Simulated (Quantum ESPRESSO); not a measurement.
# Collinear magnetic orders of FeBO3 with Quantum ESPRESSO, part 2 of 3

Does FeBO3 prefer parallel or opposed moments?

Quantum ESPRESSO 7.5; PBE with U = 4.5 eV on Fe d (ortho-atomic projectors); plane waves with GBRV 1.5 PBE potentials, no spin-orbit coupling.

So far, absolute magnetization (μB): step 2 (start 1: ferro ++) 10.0.

## 3. Run 2, typed as antiferro q=(0,1/2,1/2) +−−+

The cell is doubled to 20 atoms to hold this order. The wavevector q is in fractions of the reciprocal vectors of the crystal's primitive cell, as the cells of these inputs are built from it; moments change sign between cells as cos(2π q·R).

Input file pw.in:

```
&CONTROL
  calculation = 'scf'
  prefix = 'pwscf'
  outdir = './tmp'
  pseudo_dir = './pseudo'
  disk_io = 'nowf'
/
&SYSTEM
  ibrav = 0
  celldm(1) = 8
  nat = 20
  ntyp = 4
  ecutwfc = 40
  ecutrho = 280
  nbnd = 96
  occupations = 'smearing'
  smearing = 'fd'
  degauss = 0.00146997
  nspin = 2
  starting_magnetization(1) = 0.25
  starting_magnetization(2) = -0.25
  starting_magnetization(3) = 0
  starting_magnetization(4) = 0
/
&ELECTRONS
  conv_thr = 4d-08
  electron_maxstep = 150
  mixing_beta = 0.3
/
ATOMIC_SPECIES
Fe1    55.8450 fe_pbe_v1.5.uspp.F.UPF
Fe2    55.8450 fe_pbe_v1.5.uspp.F.UPF
B      10.8100 b_pbe_v1.4.uspp.F.UPF
O      15.9990 o_pbe_v1.2.uspp.F.UPF
CELL_PARAMETERS alat
   0.5463670657824    0.3154451724974    1.1411583635084
  -1.0927341315649    0.6308903449948    2.2823167270168
  -0.5463670657824   -0.3154451725210    2.2823167270168
ATOMIC_POSITIONS crystal
Fe1     0.0000000000    0.0000000000    0.0000000000
Fe2     0.0000000000    0.5000000000    0.0000000000
Fe2     0.5000000000    0.0000000000    0.5000000000
Fe1     0.5000000000    0.5000000000    0.5000000000
B       0.2500000000    0.0000000000    0.2500000000
B       0.2500000000    0.5000000000    0.2500000000
B       0.7500000000    0.0000000000    0.7500000000
B       0.7500000000    0.5000000000    0.7500000000
O       0.5481000000    0.3509500000    0.2500000000
O       0.5481000000    0.8509500000    0.2500000000
O       0.2500000000    0.7981000000    0.9519000000
O       0.2500000000    0.2981000000    0.9519000000
O       0.9519000000    0.8509500000    0.5481000000
O       0.9519000000    0.3509500000    0.5481000000
O       0.4519000000    0.6490500000    0.7500000000
O       0.4519000000    0.1490500000    0.7500000000
O       0.7500000000    0.2019000000    0.0481000000
O       0.7500000000    0.7019000000    0.0481000000
O       0.0481000000    0.1490500000    0.4519000000
O       0.0481000000    0.6490500000    0.4519000000
K_POINTS automatic
6 3 6 0 0 0
HUBBARD {ortho-atomic}
U Fe1-3d 4.5000
U Fe2-3d 4.5000
```

Started as:

```bash
OMP_NUM_THREADS=1 mpirun -n 4 pw.x -nk 4 -in pw.in > pw.out
```

Output:

```text
[banner, memory and clock lines left out]
Program PWSCF v.7.5 starts

     Message from routine setup:
     using ibrav=0 with symmetry is DISCOURAGED, use correct ibrav instead

     bravais-lattice index     =            0
     lattice parameter (alat)  =       8.0000  a.u.
     unit-cell volume          =    1208.3855 (a.u.)^3
     number of atoms/cell      =           20
     number of atomic types    =            4
     number of electrons       =       148.00
     number of Kohn-Sham states=           96
     kinetic-energy cutoff     =      40.0000  Ry
     charge density cutoff     =     280.0000  Ry
     scf convergence threshold =      4.0E-08
     mixing beta               =       0.3000
     number of iterations used =            8  plain     mixing
     Exchange-correlation= SLA  PW   PBE  PBE
                           (   1   4   3   4   0   0   0)
     Hubbard projectors: ortho-atomic
     Hubbard parameters of DFT+U (Dudarev formulation) in eV:
     U(Fe1-3d) =  4.5000
     U(Fe2-3d) =  4.5000

     Internal variables: lda_plus_u =T, lda_plus_u_kind = 0

     Internal variables: orbital_resolved =F, hub_pot_fix =F, apply_U = F

     celldm(1)=   8.000000  celldm(2)=   0.000000  celldm(3)=   0.000000
     celldm(4)=   0.000000  celldm(5)=   0.000000  celldm(6)=   0.000000

     crystal axes: (cart. coord. in units of alat)
               a(1) = (   0.546367   0.315445   1.141158 )
               a(2) = (  -1.092734   0.630890   2.282317 )
               a(3) = (  -0.546367  -0.315445   2.282317 )

     reciprocal axes: (cart. coord. in units 2 pi/alat)
               b(1) = (  0.915136  0.528354  0.292101 )
               b(2) = ( -0.457568  0.792531  0.000000 )
               b(3) = (  0.000000 -1.056708  0.292101 )

     PseudoPot. # 1 for Fe read from file:
     fe_pbe_v1.5.uspp.F.UPF
     Pseudo is Ultrasoft + core correction, Zval = 16.0

     PseudoPot. # 2 for Fe read from file:
     fe_pbe_v1.5.uspp.F.UPF
     Pseudo is Ultrasoft + core correction, Zval = 16.0

     PseudoPot. # 3 for B  read from file:
     b_pbe_v1.4.uspp.F.UPF
     Pseudo is Ultrasoft + core correction, Zval =  3.0

     PseudoPot. # 4 for O  read from file:
     o_pbe_v1.2.uspp.F.UPF
     Pseudo is Ultrasoft + core correction, Zval =  6.0

     atomic species   valence    mass     pseudopotential
     Fe1              16.00    55.84500     Fe( 1.00)
     Fe2              16.00    55.84500     Fe( 1.00)
     B                 3.00    10.81000     B ( 1.00)
     O                 6.00    15.99900     O ( 1.00)

     Starting magnetic structure
     atomic species   magnetization
     Fe1             0.250
     Fe2            -0.250
     B               0.000
     O               0.000

      4 Sym. Ops., with inversion, found ( 2 have fractional translation)

   Cartesian axes

     site n.     atom                  positions (alat units)
         1        Fe1    tau(   1) = (   0.0000000   0.0000000   0.0000000  )
         2        Fe2    tau(   2) = (  -0.5463671   0.3154452   1.1411584  )
         3        Fe2    tau(   3) = (   0.0000000  -0.0000000   1.7117375  )
         4        Fe1    tau(   4) = (  -0.5463671   0.3154452   2.8528959  )
         5        B      tau(   5) = (   0.0000000  -0.0000000   0.8558688  )
         6        B      tau(   6) = (  -0.5463671   0.3154452   1.9970271  )
         7        B      tau(   7) = (   0.0000000  -0.0000000   2.5676063  )
         8        B      tau(   8) = (  -0.5463671   0.3154452   3.7087647  )
         9        O      tau(   9) = (  -0.2206230   0.3154452   1.9970271  )
        10        O      tau(  10) = (  -0.7669901   0.6308903   3.1381855  )
        11        O      tau(  11) = (  -1.2556062   0.2821026   4.2793439  )
        12        O      tau(  12) = (  -0.7092391  -0.0333426   3.1381855  )
        13        O      tau(  13) = (  -0.7092391   0.6642329   4.2793439  )
        14        O      tau(  14) = (  -0.1628720   0.3487877   3.1381855  )
        15        O      tau(  15) = (  -0.8721111   0.3154452   3.7087647  )
        16        O      tau(  16) = (  -0.3257440  -0.0000000   2.5676063  )
        17        O      tau(  17) = (   0.1628720   0.3487877   1.4264480  )
        18        O      tau(  18) = (  -0.3834950   0.6642329   2.5676063  )
        19        O      tau(  19) = (  -0.3834950  -0.0333426   1.4264480  )
        20        O      tau(  20) = (  -0.9298621   0.2821026   2.5676063  )

     number of k points=    40  Fermi-Dirac smearing, width (Ry)=  0.0015
                       cart. coord. in units 2pi/alat
        k(    1) = (   0.0000000   0.0000000   0.0000000), wk =   0.0092593
        k(    2) = (   0.0000000  -0.1761179   0.0486835), wk =   0.0370370
        k(    3) = (   0.0000000  -0.3522359   0.0973670), wk =   0.0370370
        k(    4) = (  -0.0000000   0.5283538  -0.1460504), wk =   0.0092593
        k(    5) = (  -0.1525226   0.2641769   0.0000000), wk =   0.0185185
        [... 35 further k-points ...]

     Dense  grid:    95621 G-vectors     FFT dimensions: (  60, 120, 108)

     Smooth grid:    41297 G-vectors     FFT dimensions: (  48,  90,  80)

     Check: negative core charge=   -0.000027
     Generating pointlists ...
[...]
=================== HUBBARD OCCUPATIONS ===================
     ------------------------ ATOM    1 ------------------------
     Tr[ns(  1)] (up, down, total) =   5.00000  0.00000  5.00000
     Atomic magnetic moment for atom   1 =   5.00000
     [... lines left out ...]
     ------------------------ ATOM    2 ------------------------
     Tr[ns(  2)] (up, down, total) =   0.00000  5.00000  5.00000
     Atomic magnetic moment for atom   2 =  -5.00000
     [... lines left out ...]
     ------------------------ ATOM    3 ------------------------
     Tr[ns(  3)] (up, down, total) =   0.00000  5.00000  5.00000
     Atomic magnetic moment for atom   3 =  -5.00000
     [... lines left out ...]
     ------------------------ ATOM    4 ------------------------
     Tr[ns(  4)] (up, down, total) =   5.00000  0.00000  5.00000
     Atomic magnetic moment for atom   4 =   5.00000
     [... lines left out ...]
     Number of occupied Hubbard levels =   20.0000

     Atomic wfc used for Hubbard projectors are orthogonalized

     Starting wfcs are  116 randomized atomic wfcs

     Self-consistent Calculation

     iteration #  1     ecut=    40.00 Ry     beta= 0.30
     Davidson diagonalization with overlap
     ethr =  1.00E-02,  avg # of iterations =  2.7

     =================== HUBBARD OCCUPATIONS ===================
     ------------------------ ATOM    1 ------------------------
     Tr[ns(  1)] (up, down, total) =   4.96435  0.25299  5.21734
     Atomic magnetic moment for atom   1 =   4.71135
     [... lines left out ...]
     ------------------------ ATOM    2 ------------------------
     Tr[ns(  2)] (up, down, total) =   0.25299  4.96435  5.21734
     Atomic magnetic moment for atom   2 =  -4.71136
     [... lines left out ...]
     ------------------------ ATOM    3 ------------------------
     Tr[ns(  3)] (up, down, total) =   0.25299  4.96435  5.21734
     Atomic magnetic moment for atom   3 =  -4.71136
     [... lines left out ...]
     ------------------------ ATOM    4 ------------------------
     Tr[ns(  4)] (up, down, total) =   4.96435  0.25299  5.21734
     Atomic magnetic moment for atom   4 =   4.71135
     [... lines left out ...]
     Number of occupied Hubbard levels =   20.8694

     total energy              =   -1414.34112812 Ry
     estimated scf accuracy    <       3.38523626 Ry

     total magnetization       =     0.00 Bohr mag/cell
     absolute magnetization    =    19.54 Bohr mag/cell

     iteration #  2     ecut=    40.00 Ry     beta= 0.30
     Davidson diagonalization with overlap
     ethr =  2.29E-03,  avg # of iterations =  2.0

     total energy              =   -1414.93940535 Ry
     estimated scf accuracy    <       0.24138444 Ry

     total magnetization       =     0.00 Bohr mag/cell
     absolute magnetization    =    18.78 Bohr mag/cell

     [... further iterations left out ...]

     iteration # 11     ecut=    40.00 Ry     beta= 0.30
     Davidson diagonalization with overlap
     ethr =  1.94E-10,  avg # of iterations =  2.0

     total energy              =   -1414.99454350 Ry
     estimated scf accuracy    <       0.00000023 Ry

     total magnetization       =    -0.00 Bohr mag/cell
     absolute magnetization    =    19.04 Bohr mag/cell

     iteration # 12     ecut=    40.00 Ry     beta= 0.30
     Davidson diagonalization with overlap
     ethr =  1.54E-10,  avg # of iterations =  2.0

     Magnetic moment per site  (integrated on atomic sphere of radius R)
     atom   1 (R=0.198)  charge= 13.0140  magn=  4.0494
     atom   2 (R=0.198)  charge= 13.0139  magn= -4.0494
     atom   3 (R=0.198)  charge= 13.0139  magn= -4.0494
     atom   4 (R=0.198)  charge= 13.0139  magn=  4.0494
     atom   5 (R=0.134)  charge=  0.7615  magn= -0.0000
     atom   6 (R=0.134)  charge=  0.7615  magn=  0.0000
     atom   7 (R=0.134)  charge=  0.7615  magn= -0.0000
     atom   8 (R=0.134)  charge=  0.7615  magn=  0.0000
     atom   9 (R=0.134)  charge=  3.6828  magn= -0.1132
     atom  10 (R=0.134)  charge=  3.6828  magn=  0.1132
     atom  11 (R=0.134)  charge=  3.6831  magn=  0.0000
     atom  12 (R=0.134)  charge=  3.6831  magn= -0.0000
     atom  13 (R=0.134)  charge=  3.6845  magn= -0.1133
     atom  14 (R=0.134)  charge=  3.6845  magn=  0.1133
     atom  15 (R=0.134)  charge=  3.6828  magn= -0.1132
     atom  16 (R=0.134)  charge=  3.6828  magn=  0.1132
     atom  17 (R=0.134)  charge=  3.6831  magn=  0.0000
     atom  18 (R=0.134)  charge=  3.6831  magn= -0.0000
     atom  19 (R=0.134)  charge=  3.6845  magn= -0.1133
     atom  20 (R=0.134)  charge=  3.6845  magn=  0.1133

     End of self-consistent calculation

     =================== HUBBARD OCCUPATIONS ===================
     ------------------------ ATOM    1 ------------------------
     Tr[ns(  1)] (up, down, total) =   4.98395  0.64942  5.63337
     Atomic magnetic moment for atom   1 =   4.33453
     [... lines left out ...]
     ------------------------ ATOM    2 ------------------------
     Tr[ns(  2)] (up, down, total) =   0.64941  4.98395  5.63336
     Atomic magnetic moment for atom   2 =  -4.33454
     [... lines left out ...]
     ------------------------ ATOM    3 ------------------------
     Tr[ns(  3)] (up, down, total) =   0.64941  4.98395  5.63336
     Atomic magnetic moment for atom   3 =  -4.33454
     [... lines left out ...]
     ------------------------ ATOM    4 ------------------------
     Tr[ns(  4)] (up, down, total) =   4.98395  0.64942  5.63337
     Atomic magnetic moment for atom   4 =   4.33453
     [... lines left out ...]
     Number of occupied Hubbard levels =   22.5335

     [... lines left out ...]
     the Fermi energy is     9.8378 ev

!    total energy              =   -1414.99454376 Ry
     estimated scf accuracy    <       0.00000001 Ry
     smearing contrib. (-TS)   =      -0.00000000 Ry
     internal energy E=F+TS    =   -1414.99454376 Ry

     The total energy is F=E-TS. E is the sum of the following terms:
     one-electron contribution =    -747.18325732 Ry
     hartree contribution      =     448.16367564 Ry
     xc contribution           =    -217.38326500 Ry
     ewald contribution        =    -898.95305493 Ry
     Hubbard energy            =       0.36135785 Ry

     total magnetization       =     0.00 Bohr mag/cell
     absolute magnetization    =    19.04 Bohr mag/cell

     convergence has been achieved in  12 iterations
```

It took 19 min on 4 MPI ranks of Intel Xeon at 2.70GHz, shared host; peak memory 1.9 GiB; 76 min of CPU time.

Spin moment in the atom's sphere by atom:

| atom | spin moment in the atom's sphere (μB) |
| --- | --- |
| Fe1 | 4.05 |
| Fe2 | -4.05 |
| Fe3 | -4.05 |
| Fe4 | 4.05 |
| B5 | 0.00 |
| B6 | 0.00 |
| B7 | 0.00 |
| B8 | 0.00 |
| O9 | -0.11 |
| O10 | 0.11 |
| O11 | 0.00 |
| O12 | 0.00 |
| O13 | -0.11 |
| O14 | 0.11 |
| O15 | -0.11 |
| O16 | 0.11 |
| O17 | 0.00 |
| O18 | 0.00 |
| O19 | -0.11 |
| O20 | 0.11 |

Numbers from this step:

* smearing term TS: 4.87e-16 eV
* magnetization: 0 μB
* absolute magnetization: 19.04 μB
* final state: antiferromagnetic

Spin density in the bc plane at fractional x = 0.000, with atoms of Fe and O within 0.2 Å of it.

Ten even steps from '_' (-9.22 × 1e0 e/Å³) to '@' (8.16 × 1e0 e/Å³), each cell a mean:
```
@@@@**++++++++++++++++++++++==::__::==++++++++++++++++++++++**
**####**++++++++++++++++++++++++--::--==++++++++++++++++++++++
++++****++++++++++++++++++++++++++======++++++++++++++++++++++
++++++++++++++++++++++++++++++++++++++====++++++++++++++++++++
++++++++++++++++++++++++++++++++++++++++++++++++++++++++++++++
++++++++++++++++++++++++++++++++++++++++++++++++++++++++++++++
++++++++++++++++++++++++++++++++++++++++++++++++++++++++++++++
++++++++++++++++++++++++++++++++++++++++++++++++++++++++++++++
++++++++++++++++++++++++++++++++++++++++++++++++++++++++++++++
++++++++++++++++++++++++++++++++++++++++++++++++++++++++++++++
++++++++++++++++++++++++++++++++++++++++++++++++++++++++++++++
++++++++++++++++++++++++++++++++++++++++++++++++++++++++++++++
++++++++++++++++++++++++++++++++++++++++++++++++++++++++++++++
++++++++++++++++++++++++++++++++++++++++++++++++++++++++++++++
++++++++++++++++++++++++++++++++++++++++++++++++++++++++++++++
++++++++++++++++++++++++++++++++++++++++++++++++++++++++++++++
++++++++++++++++++++++++++++++++++++++++++++++++++++++++++++++
++++++++++++++++++++++++++++++++++++++++++++++++++++++++++++++
++++++++++++++++++++++++++++++++++++++++++++++++++++++++++++++
++++++++++++++++++++++++++++++++++++++++++++++++++++++++++++++
++++++++++++++++++++++======++++++++++++++++++++++++++++++++++
++++++++++++++++++++++++==--==++++++++++++++++++++++++++##**++
**++++++++++++++++++++++==--..--==++++++++++++++++++++++**%%%%
@@**++++++++++++++++++++++==::__::==++++++++++++++++++++++**@@
```
Columns run along b (11.0 Å), rows up along c (10.0 Å). Atoms in or near the plane, at fractional coordinates: Fe at (0.00, 0.00), Fe at (0.50, 0.00), O at (0.85, 0.55), O at (0.35, 0.55), O at (0.15, 0.45), O at (0.65, 0.45).

Valence density in the bc plane at fractional x = 0.000, with atoms of Fe and O within 0.2 Å of it. It is the smooth field of the valence electrons, not physical close to the nuclei.

Ten steps, logarithmic in the rise over the least value, from '_' (0 e/Å³) to '@' (22 e/Å³), each cell a mean:
```
@@@@##--........____........++@@@@@@++::......______......::##
**@@@@**::........______......==%%@@%%==........________....::
..==####++::........____________--**##**--........____________
__..--====--........______________..==++==::........__________
______..::--..______..______________..::--::..______..________
______..::::::..________....__________..::::..________....____
________..::--::..______........________::----::________......
::..______::--==--..______..::::..______..--====::..____..::::
----::______::==++==::______::------..____..==++++--..____..--
==++==--..__..--++**++--..__..--==++==::____::==****==::____::
::==****==..__..--**##**==..__..--++**++::____::++####++::____
__::++##**==::__..--**##**==..__..==**##++--..__::++####++::__
____::++####++::__..--++****--..__..==**##**--..__::==****++::
::____::++****++::____::==++++--..__..--**##**--..__..--++++==
--..____::==****==::____..--====::..__..--++**++--..__..::====
--::..____..--====--..____..::----..______::==++==::______..--
..::..______..::----::..______..::::..______..------..______..
__......________..::::..__________......______..::::::..______
______....______..::::::..____________..________..::::..______
__________....____..----::..______________..____..::----::____
____________........::++**++::____________..........==****--..
..____________........==##%%##--..__________........::++%%%%++
**::......______......::++@@@@%%==......______........--##@@@@
@@##--......______......::++@@@@@@++........______......--##@@
```
Columns run along b (11.0 Å), rows up along c (10.0 Å). Atoms in or near the plane, at fractional coordinates: Fe at (0.00, 0.00), Fe at (0.50, 0.00), O at (0.85, 0.55), O at (0.35, 0.55), O at (0.15, 0.45), O at (0.65, 0.45).

(Part 2 of 3 ends here.)

[Logs and program files are shortened in this print: banners, set-up blocks, solver, clock and traceback lines can be left out without a mark of their own.]

[Logs are printed without paths, hosts, clocks, repeated set-up lines and the standing remarks that a program may print on its own settings, such as how far it seeks lower states.]

[Hosts, paths, dates, database ids (printed as entryN), source tags and the programs' standing remarks are cut or masked in the printed files.]

[Where a cell is said to come from a database of computed structures, the database is the Materials Project.]
